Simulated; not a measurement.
**EuZnGe: how far a computed U hangs on its recipe**

Aim: a Hubbard U for Eu in EuZnGe from linear response, and how it converges.

Main program and level: unnamed code; functionals named at each step; plane waves, collinear spin, no spin–orbit coupling.

**1. The structure**

Symmetry: P6_3/mmc, No. 194, hexagonal system. Conventional cell: a = 4.280 Å, b = 4.280 Å, c = 8.662 Å, α = 90.00°, β = 90.00°, γ = 120.00°. Eu has 6 Zn at 3.29 Å and 6 Ge at 3.29 Å nearest. Nearest to Zn lie 3 Ge at 2.47 Å and 6 Eu at 3.29 Å. Nearest to Ge lie 3 Zn at 2.47 Å and 6 Eu at 3.29 Å. Farther neighbours are not listed.

The cell comes from a database of computed structures, and need not be the one that the compound takes in experiment.

**2. The magnetic state**

The response depends on the magnetic state, so a state is chosen first, with a typed U.

2 starts were run under PBE with U = 6.12 eV on Eu f; the lowest per atom is taken, and its run is shown. Energies are taken at zero occupation width.

File input.yaml:

```yaml
crystal:
  lattice:
    - [4.28010825, 0.0, 0.0]
    - [-2.140054125, 3.706682475, 0.0]
    - [0.0, 0.0, 8.66232078]
  atoms:
    - { symbol: Eu, position: [0.0, 0.0, 0.5], spin: 7.0 }
    - { symbol: Eu, position: [0.0, 0.0, 0.0], spin: 7.0 }
    - { symbol: Zn, position: [0.666666667, 0.333333333, 0.75] }
    - { symbol: Zn, position: [0.333333333, 0.666666667, 0.25] }
    - { symbol: Ge, position: [0.666666667, 0.333333333, 0.25] }
    - { symbol: Ge, position: [0.333333333, 0.666666667, 0.75] }
magnetization:
  spin_polarized: true
kpoints:
  mp_grid: { grid: [10, 10, 5] }
hamiltonian:
  xc: pbe
  hubbard: { sites: [{ species: Eu, l: f, u_eff: 6.12 }] }
scf:
  occupations: { method: fermi_dirac, width: 0.1 }
output:
  eigenvalues: true
```

Launch:

```bash
$ dft run input.yaml --threads 4 --pin off --max-ram 9216MiB --backend cpu --events-out ev --progress --plain --runs-dir out
```

Numbers of over 12 decimals in the logs are rounded to 6 here.

The log of the run:

```text
Eu: projections on atomic orbitals take those of the free atom [Kr 4d10] 4f7 5s2 5p6 5d0 6s2, of charge +0.00 (hamiltonian.pseudopotentials.projection_atoms); the dataset's partial waves leave at most 1.0e-3 of an orbital's norm unspanned inside its sphere
Zn: projections on atomic orbitals take those of the free atom [Ar] 3d10 4s2, of charge +0.00 (hamiltonian.pseudopotentials.projection_atoms); the dataset's partial waves leave at most 6.8e-7 of an orbital's norm unspanned inside its sphere
Ge: projections on atomic orbitals take those of the free atom [Ar] 3d10 4s2 4p2, of charge +0.00 (hamiltonian.pseudopotentials.projection_atoms); the dataset's partial waves leave at most 1.2e-6 of an orbital's norm unspanned inside its sphere
Engine: dft, aarch64-unknown-linux-gnu
Pseudopotentials: kind: paw
Pseudopotential: Eu, paw, valence charge 17, recommended cutoff 420 eV (normal), Eu.paw
Pseudopotential: Zn, paw, valence charge 12, recommended cutoff 420 eV (normal), Zn.paw
Pseudopotential: Ge, paw, valence charge 14, recommended cutoff 420 eV (normal), Ge.paw
Functional definition: PBE
  parameter kappa = 0.804
  parameter beta = 0.066725
  exchange = pbe_x(kappa = kappa, mu = beta*pi^2/3)
  correlation = pbe_c(beta = beta)
Crystal: 6 atoms, lattice volume = 137.428 Å³
Basis set: ecut = 420 eV, 2663 PW (Γ)
Bands: 61, of which v1, the nominal top of the filled ones, is band 43 counted from 1 (42 counted from 0)
Symmetry: 24 space group operations
Space group: P63/mmc (ITA 194), of the structure as read, at distance tolerance 5.2e-5 Å
[...]
Absolute magnetization: 14.4293 μB (∫|ρ↑−ρ↓|, with the PAW one-centre terms)
Spin contamination: 0.0562 ħ² per cell (⟨S²⟩ above its minimum at these occupations)
Per-site moments (μB) at R_I (Å): [(6.924631, 1.355374), (6.924631, 1.355374), (8.837486060244904e-5, 1.019338), (8.83748606028652e-5, 1.019338), (-0.040349, 1.019338), (-0.040349, 1.019338)]
Free energy (F): -32763.849949 eV
Harris-Foulkes:  -32763.849949 eV  (|F-HF|=2.19e-8)
Internal energy: -32763.800823 eV  (E = F + TS)
E sigma→0 (E₀):  -32763.825386 eV
Entropy (-TS):   -0.049125 eV (-8.188 meV/atom)
Fermi energy:    10.618027 eV
--- Per-component energies (eV) ---
  E_band       = -163.089886
  E_kinetic    = 1190.767105
  E_local      = -11767.779584  (includes V_loc(G=0)·N_el)
  E_nonlocal   = 3011.749881
  E_hartree    = 4972.054327
  E_xc         = -782.946263
  E_vxc        = -642.780453  (∫ρ·V_xc dr)
  E_hubbard    = 0.286330  (on-site DFT+U / exact-exchange correction)
  E_vhub       = -42.104163  (the Hubbard potential's part of the band-sum identity)
  E_paw        = -20468.121974  (= ΣΔE_a)
  E_vpaw       = -1857.054262  (= ΣTr[D̂ρ^β])
  E_aug_tail   = 0.000017  (compensation charges beyond the density's cutoff)
  E_ewald      = -8919.810663
  E_smearing   = -0.049125  (= −TS)
  E_closure    = -0.000000  (closes the sum)
  Σ components = -32763.849949   (vs F -32763.849949, Δ=0.00e0)
--- Band table (eV; the first three rows and the last of 84) ---
  k-point 0 ↑: bands = [... 39 lower, 8.7063, 8.7063, 8.7441, 8.7441, 8.7587, 8.7595, 10.1656, 10.1656, ... 14 higher]
  k-point 1 ↑: bands = [... 39 lower, 8.6837, 8.6837, 8.7347, 8.7347, 8.7588, 8.7595, 9.7730, 10.2606, ... 14 higher]
  k-point 2 ↑: bands = [... 39 lower, 8.6843, 8.7114, 8.7114, 8.7392, 8.7590, 8.7592, 9.0106, 10.5259, ... 14 higher]
  k-point 41 ↓: bands = [... 39 lower, 14.9800, 15.3040, 15.4318, 15.8356, 15.9847, 16.0126, 16.2046, 16.6640, ... 14 higher]
Occupation matrices written to <dir>
[key lines of the parts left out:]
SCF converged after 17 iterations (9 of them in the search for the orbital order of the open f shells)
Magnetization: 14.1419 μB (50.0710 up, 35.9290 down)
```

Run time: 33 s. Hardware: 4 threads of Arm Neoverse V2, shared host; peak memory 0.99 GiB.

```
         start  atoms        final state  energy (meV an atom)
   parallel ++      6      ferromagnetic                   0.0
compensated +−      6  antiferromagnetic                   1.0
```

Spin moment in the sphere by atom:

```
atom  spin moment in the sphere (μB)
 Eu1                            6.92
 Eu2                            6.92
 Zn3                            0.00
 Zn4                            0.00
 Ge5                           -0.04
 Ge6                           -0.04
```

Spin density of the compensated +− start:

Spin density in the ac plane at fractional y = 0.333, with atoms of Zn and Ge within 0.2 Å of it.

Ten even steps from '_' (-3.64 × 1e-2 e/Å³) to '@' (3.67 × 1e-2 e/Å³), each cell a mean:
```
::..__..::------======------
--::::::------==========----
----------==================
============================
============================
============================
++++++++++++++++++++++++++++
++++++++++++++++++++++++++++
++******++++++++++++++++++++
****##******++++++++++++++**
##%%%%%%##****++++++++++****
##@@@@@@##******++++++******
##%%@@%%##****++++++++++****
**######******++++++++++++**
**********++++++++====++++++
++++++++++++++==========++++
++++++++++++==============++
++++++++++========++++======
============++++++==++++++==
==============++++++++++++==
==------========++++++++====
----::------==============--
::......::----==========----
::______::------======------
```
Columns run along a (4.3 Å), rows up along c (8.7 Å). Atoms in or near the plane, at fractional coordinates: Zn at (0.67, 0.75), Ge at (0.67, 0.25).

**3. PBE**

A run without U, to see what the plain functional makes of this start.

input.yaml: that of step 2 with these lines changed.

```diff
@@ -6,4 +6,4 @@
   atoms:
-    - { symbol: Eu, position: [0.0, 0.0, 0.5], spin: 7.0 }
-    - { symbol: Eu, position: [0.0, 0.0, 0.0], spin: 7.0 }
+    - { symbol: Eu, position: [0.0, 0.0, 0.5], spin: 7.6 }
+    - { symbol: Eu, position: [0.0, 0.0, 0.0], spin: 7.6 }
     - { symbol: Zn, position: [0.666666667, 0.333333333, 0.75] }
@@ -15,6 +15,5 @@
 kpoints:
-  mp_grid: { grid: [10, 10, 5] }
+  mp_grid: { grid: [11, 11, 5] }
 hamiltonian:
   xc: pbe
-  hubbard: { sites: [{ species: Eu, l: f, u_eff: 6.12 }] }
 scf:
```

The log of the run:

```text
Warning: where an SCF of this run starts from atoms to list the orders of its open shells, Eu (sites 0, 1, from 0) starts with 6.32 μB on its 4f shell and 0.68 μB on its 5d shell, in the place of the 7.60 μB that the deck gives it: its open shells can hold no more by Hund's first rule. To start from spheres of the given moment, type scf.initial_density.shell_occupations: []
[...]
Crystal: 6 atoms, lattice volume = 137.428 Å³
Basis set: ecut = 420 eV, 2663 PW (Γ)
Bands: 61, of which v1, the nominal top of the filled ones, is band 43 counted from 1 (42 counted from 0)
Symmetry: 24 space group operations
[...]
k-points: 48 of 605
[...]
Starting moments: Σ|m| = 15.2 μB on 2 of 6 sites
[...]
SCF iter   1: F=—  HF=-32764.076798 eV  |F-HF|=—  |Δ(HF+E_count)|=         —  Δρ=3.67e-2 (↑3.67e-2 ↓2.77e-2)  dr2=3.26e0  dr2_m=6.04e-1  M=13.837 μB ∫|m|=14.030 μB  β_m=0.30  ethr=3.10e-3  ⟨swp⟩=6.0  Hψ=23201  notcnv=0  defer=2
[...]
SCF iter  13: F=-32764.626140 eV  HF=-32764.626140 eV  |F-HF|=3.33e-9  |Δ(HF+E_count)|=   2.58e-9  Δρ=1.34e-6 (↑1.34e-6 ↓6.51e-7)  dr2=4.28e-9  dr2_m=4.81e-10  M=14.026 μB ∫|m|=14.334 μB  ethr=5.72e-11  ⟨swp⟩=8.3  Hψ=21977  notcnv=0
SCF 1 converged in 13 iterations: F = -32764.626140 eV  dr2 = 4.28e-9
[...]
SCF converged after 13 iterations
Magnetization: 14.0262 μB (50.0131 up, 35.9869 down)
Absolute magnetization: 14.3385 μB (∫|ρ↑−ρ↓|, with the PAW one-centre terms)
[...]
Per-site moments (μB) at R_I (Å): [(6.756821, 1.355374), (6.756821, 1.355374), (0.014226, 1.019338), (0.014226, 1.019338), (-0.045951, 1.019338), (-0.045951, 1.019338)]
Free energy (F): -32764.626140 eV
[...]
Internal energy: -32764.424559 eV  (E = F + TS)
E sigma→0 (E₀):  -32764.525350 eV
Entropy (-TS):   -0.201581 eV (-33.597 meV/atom)
Fermi energy:    10.795635 eV
[...]
--- Band table (eV; the first three rows and the last of 96) ---
  k-point 0 ↑: bands = [... 39 lower, 10.3350, 10.3367, 10.3738, 10.3738, 10.4098, 10.4098, 10.4285, 10.4291, ... 14 higher]
  k-point 1 ↑: bands = [... 39 lower, 10.3401, 10.3401, 10.3972, 10.3972, 10.4285, 10.4290, 10.4465, 10.4620, ... 14 higher]
  k-point 2 ↑: bands = [... 39 lower, 10.3549, 10.3549, 10.3742, 10.3766, 10.3766, 10.4287, 10.4288, 10.6920, ... 14 higher]
  k-point 47 ↓: bands = [... 39 lower, 14.3319, 14.5709, 14.6202, 14.7042, 14.8240, 14.9326, 14.9527, 14.9932, ... 14 higher]
```

Wall time 17 s (4 threads); peak memory 0.91 GiB; 64 s of CPU time.

Read from the output:

```
magnetization  : 14.03 μB
final state    : ferromagnetic
largest moment : 6.757 μB
```

**4. PBE, one cell**

The cheapest recipe shifts the site in the one cell.

input.yaml: that of step 3 with these lines changed.

```diff
@@ -15,5 +15,6 @@
 kpoints:
-  mp_grid: { grid: [11, 11, 5] }
+  mp_grid: { grid: [8, 8, 4] }
 hamiltonian:
   xc: pbe
+  hubbard: { sites: [{ species: Eu, l: f, u_eff: linear-response }] }
 scf:
```

The log of the run:

```text
[...]
davidson cushion auto → off  (block headroom 10 ≥ Hubbard manifold empty extent 8; pin scf.eigensolver.cushion to override)
LR-U cycle 1: input U_eff = [0.000, 0.000] eV
Crystal: 6 atoms, lattice volume = 137.428 Å³
Basis set: ecut = 420 eV, 2663 PW (Γ)
Bands: 61, of which v1, the nominal top of the filled ones, is band 43 counted from 1 (42 counted from 0)
Symmetry: 24 space group operations
[...]
k-points: 30 of 256
[...]
Starting moments: Σ|m| = 15.2 μB on 2 of 6 sites
[...]
SCF iter   6: F=—  HF=-32763.493695 eV  |F-HF|=—  |Δ(HF+E_count)|=    1.21e0  Δρ=5.82e-3 (↑5.82e-3 ↓3.32e-3)  dr2=3.05e-2  dr2_m=1.95e-2  M=13.968 μB ∫|m|=14.239 μB  β_m=0.30  ethr=3.00e-5  ⟨swp⟩=3.7  Hψ=15840  notcnv=0  defer=2
eigensolver tolerance schedule calibrated: the retry pair's looser diagonalisation under-reported the residual by θ = 0.15 (0.13/decade); ethr = c·dr2/N_el runs at the constant in force after the calibration composes with the one it found (an armed cap, an earlier calibration), c = 5.9e-2
SCF iter   7: F=—  HF=-32764.129684 eV  |F-HF|=—  |Δ(HF+E_count)|=   6.36e-1  Δρ=2.81e-3 (↑2.24e-3 ↓2.81e-3)  dr2=1.72e-2  dr2_m=3.02e-3  M=14.012 μB ∫|m|=14.298 μB  β_m=1.00  ethr=2.10e-5  ⟨swp⟩=3.7  Hψ=8025  notcnv=0  defer=4
[...]
SCF iter  12: F=—  HF=-32764.609909 eV  |F-HF|=—  |Δ(HF+E_count)|=   1.20e-2  Δρ=1.75e-4 (↑1.64e-4 ↓1.75e-4)  dr2=9.20e-6  dr2_m=3.35e-5  M=14.026 μB ∫|m|=14.332 μB  β_m=0.30  ethr=1.08e-7  ⟨swp⟩=3.5  Hψ=8410  notcnv=0
[...]
spin-set hold released at iteration 12 (settled: charge residual and site-moment steps within their bounds): the magnetisation degrees of freedom join the quasi-Newton model from the next iteration; the mixer history was flushed
SCF iter  13: F=—  HF=-32764.615954 eV  |F-HF|=—  |Δ(HF+E_count)|=   6.04e-3  Δρ=1.92e-4 (↑1.73e-4 ↓1.92e-4)  dr2=6.10e-6  dr2_m=4.04e-5  M=14.027 μB ∫|m|=14.333 μB  β_m=0.65  ethr=6.33e-9  ⟨swp⟩=4.5  Hψ=8855  notcnv=0
[...]
SCF iter  23: F=-32764.622146 eV  HF=-32764.622146 eV  |F-HF|=7.28e-12  |Δ(HF+E_count)|=  7.28e-11  Δρ=5.81e-8 (↑5.81e-8 ↓5.27e-8)  dr2=5.86e-12  dr2_m=1.37e-12  M=14.028 μB ∫|m|=14.336 μB  ethr=1.00e-12  ⟨swp⟩=3.4  Hψ=6712  notcnv=0
SCF 1 converged in 23 iterations: F = -32764.622146 eV  dr2 = 5.86e-12
[...]
Symmetry: 12 space group operations
k-points: 35 of 256
[...]
Starting moments: Σ|m| = 15.2 μB on 2 of 6 sites; this step starts from the density that it was given
[...]
SCF 2 converged in 16 iterations: F = -32764.537735 eV  dr2 = 3.72e-13
LR-U cycle 1: largest |computed − input| of the U and V asked for = 5.6571 eV
LR-U result after 1 cycle(s), on one cell, whose images are shifted too, at d_alpha = 0.0125 eV:
  orbit [0, 1]: n₀ = 6.7538, χ₀ = -1.0822 eV⁻¹, χ = -0.1497 eV⁻¹, U = 5.657 eV (written back: yes)
Signs of the perturbation — each orbit's converged response is one sign's alone; on orbit [0, 1], the minus sign is not solved: the plus sign's trace and free energy read its response alike
[...]
SCF 3 converged in 17 iterations: F = -32763.866680 eV  dr2 = 4.44e-8
SCF converged after 17 iterations
Magnetization: 14.1410 μB (50.0705 up, 35.9295 down)
Absolute magnetization: 14.4358 μB (∫|ρ↑−ρ↓|, with the PAW one-centre terms)
[...]
Per-site moments (μB) at R_I (Å): [(6.920994, 1.355374), (6.920994, 1.355374), (0.00050243, 1.019338), (0.00050243, 1.019338), (-0.041335, 1.019338), (-0.041335, 1.019338)]
Free energy (F): -32763.866680 eV
[...]
Internal energy: -32763.810134 eV  (E = F + TS)
E sigma→0 (E₀):  -32763.838407 eV
Entropy (-TS):   -0.056545 eV (-9.424 meV/atom)
Fermi energy:    10.629249 eV
[...]
--- Band table (eV; the first three rows and the last of 60) ---
  k-point 0 ↑: bands = [... 39 lower, 8.9045, 8.9045, 8.9405, 8.9405, 8.9546, 8.9554, 10.1651, 10.1651, ... 14 higher]
  k-point 1 ↑: bands = [... 39 lower, 8.8671, 8.8693, 8.9256, 8.9256, 8.9547, 8.9553, 9.5900, 10.3157, ... 14 higher]
  k-point 2 ↑: bands = [... 39 lower, 8.8926, 8.8926, 8.8926, 8.9549, 8.9549, 8.9921, 8.9921, 10.7174, ... 14 higher]
  k-point 29 ↓: bands = [... 39 lower, 14.6969, 15.3186, 15.3186, 15.9515, 15.9515, 16.0519, 16.0519, 17.0405, ... 14 higher]
Occupation matrices written to <dir>
```

Wall time 46 s (4 threads); peak memory 1.1 GiB; 2.9 min of CPU time.

The response of each shell:

```
           site  electrons  χ₀ (1/eV)  χ (1/eV)  U (eV)
Eu1 and 1 alike      6.754     -1.082   -0.1497    5.66
```

For Eu1 the on-site elements alone give 1/χ₀ − 1/χ = 5.76 eV, the inverses of the full matrices 5.55 eV, and the program reports 5.66 eV, after an interpolation towards a dense mesh that it makes on unshifted meshes and on single cells of several shells. The state, moments and gap printed next belong to the closing SCF at this U.

Read from the output:

| Item | Value |
| --- | --- |
| magnetization | 14.14 μB |
| final state | ferromagnetic |
| largest moment | 6.921 μB |

U on Eu is 5.66 eV. All images of the site are shifted together here, so the value is not converged.

**5. PBE, q-mesh 2×2×1**

A mesh of wavevectors stands for a supercell in which the shifted site is farther from its images.

input.yaml: that of step 4 with these lines changed.

```diff
@@ -18,3 +18,5 @@
   xc: pbe
-  hubbard: { sites: [{ species: Eu, l: f, u_eff: linear-response }] }
+  hubbard:
+    sites: [{ species: Eu, l: f, u_eff: linear-response }]
+    lr: { qmesh: [2, 2, 1] }
 scf:
```

The log of the run:

```text
[...]
LR-U cycle 1: input U_eff = [0.000, 0.000] eV
Crystal: 6 atoms, lattice volume = 137.428 Å³
Basis set: ecut = 420 eV, 2663 PW (Γ)
Bands: 61, of which v1, the nominal top of the filled ones, is band 43 counted from 1 (42 counted from 0)
Symmetry: 24 space group operations
[...]
k-points: 30 of 256
[...]
Starting moments: Σ|m| = 15.2 μB on 2 of 6 sites
[...]
SCF iter  23: F=-32764.622146 eV  HF=-32764.622146 eV  |F-HF|=7.28e-12  |Δ(HF+E_count)|=  7.28e-11  Δρ=5.81e-8 (↑5.81e-8 ↓5.27e-8)  dr2=5.86e-12  dr2_m=1.37e-12  M=14.028 μB ∫|m|=14.336 μB  ethr=1.00e-12  ⟨swp⟩=3.4  Hψ=6712  notcnv=0
SCF 1 converged in 23 iterations: F = -32764.622146 eV  dr2 = 5.86e-12
[...]
LR-U reference ψ shed before the perturbed-orbit SCFs — 0.15 GiB of wavefunction and exchange-operator storage released
NSCF: frozen V_eff on 30 k-points
[...]
DFPT response loops at q = (0, -0.5, 0) (fractional): preconditioner auto → Kerker (q_TF=auto, 2.523 Å⁻¹) (partly filled bands, converged f_vac=0.000); β = 1.00, the filter's whole step (`scf.mixing.beta` (0.30) is not read by the response loops under this deck's `scf.mixing.preconditioner`; to damp them name `kerker` or `kerker_dos`, under which they read `scf.mixing.beta`, and type it under 1.00, their step now; both keys bind the ground state too); Broyden in place of MSR1
[...]
LR-U cycle 1: largest |computed − input| of the U and V asked for = 6.0253 eV
LR-U result after 1 cycle(s), on the 2×2×1 q mesh at shift [0, 0, 0]:
[...]
q = [0.0000, 0.0000, 0.0000], weight 0.2500: sites [0] shifted on 35 pairs of k-points with 61 bands, 11 passes, the loops' stops and last bands leave some 5.7e-5 eV⁻¹ in χ
[...]
SCF 2 converged in 16 iterations: F = -32763.848401 eV  dr2 = 8.76e-8
SCF converged after 16 iterations
Magnetization: 14.1428 μB (50.0714 up, 35.9286 down)
Absolute magnetization: 14.4357 μB (∫|ρ↑−ρ↓|, with the PAW one-centre terms)
[...]
Per-site moments (μB) at R_I (Å): [(6.924299, 1.355374), (6.924299, 1.355374), (0.000194518, 1.019338), (0.000194518, 1.019338), (-0.041026, 1.019338), (-0.041026, 1.019338)]
Free energy (F): -32763.848401 eV
[...]
Internal energy: -32763.792288 eV  (E = F + TS)
E sigma→0 (E₀):  -32763.820345 eV
Entropy (-TS):   -0.056113 eV (-9.352 meV/atom)
Fermi energy:    10.627673 eV
[...]
--- Band table (eV; the first three rows and the last of 60) ---
  k-point 0 ↑: bands = [... 39 lower, 8.7476, 8.7476, 8.7840, 8.7840, 8.7989, 8.7997, 10.1656, 10.1656, ... 14 higher]
  k-point 1 ↑: bands = [... 39 lower, 8.7131, 8.7157, 8.7697, 8.7697, 8.7990, 8.7996, 9.5523, 10.3131, ... 14 higher]
  k-point 2 ↑: bands = [... 39 lower, 8.7372, 8.7372, 8.7372, 8.7992, 8.7992, 8.8618, 8.8618, 10.7111, ... 14 higher]
  k-point 29 ↓: bands = [... 39 lower, 14.7032, 15.3256, 15.3256, 15.9595, 15.9595, 16.0614, 16.0614, 17.0502, ... 14 higher]
Occupation matrices written to <dir>
```

It took 2.7 min on 4 threads; peak memory 2.5 GiB; 11 min of CPU time.

Bare and screened response, and U:

```
           site  electrons  χ₀ (1/eV)  χ (1/eV)  U (eV)
Eu1 and 1 alike      6.754     -1.394   -0.1479    6.03
```

For Eu1 the on-site elements alone give 1/χ₀ − 1/χ = 6.04 eV, the inverses of the full matrices 5.97 eV, and the program reports 6.03 eV, after an interpolation towards a dense mesh that it makes on unshifted meshes and on single cells of several shells. The state, moments and gap printed next belong to the closing SCF at this U.

This step gave:

- magnetization: 14.14 μB
- final state: ferromagnetic
- largest moment: 6.924 μB

U on Eu is 6.03 eV here against 5.66 eV (+7 %) in the run that differs in the way the response is sampled alone (PBE, one cell), at 3.7 times its CPU time.

[end of part 1 of 2]

[Logs and program files are shortened in this print: banners, set-up blocks, solver, clock and traceback lines can be left out without a mark of their own.]

[Logs are printed without paths, hosts, clocks, repeated set-up lines and the standing remarks that a program may print on its own settings, such as how far it seeks lower states.]

[Hosts, paths, dates, database ids (printed as entryN), source tags and the programs' standing remarks are cut or masked in the printed files.]

[Where a cell is said to come from a database of computed structures, the database is the Materials Project.]
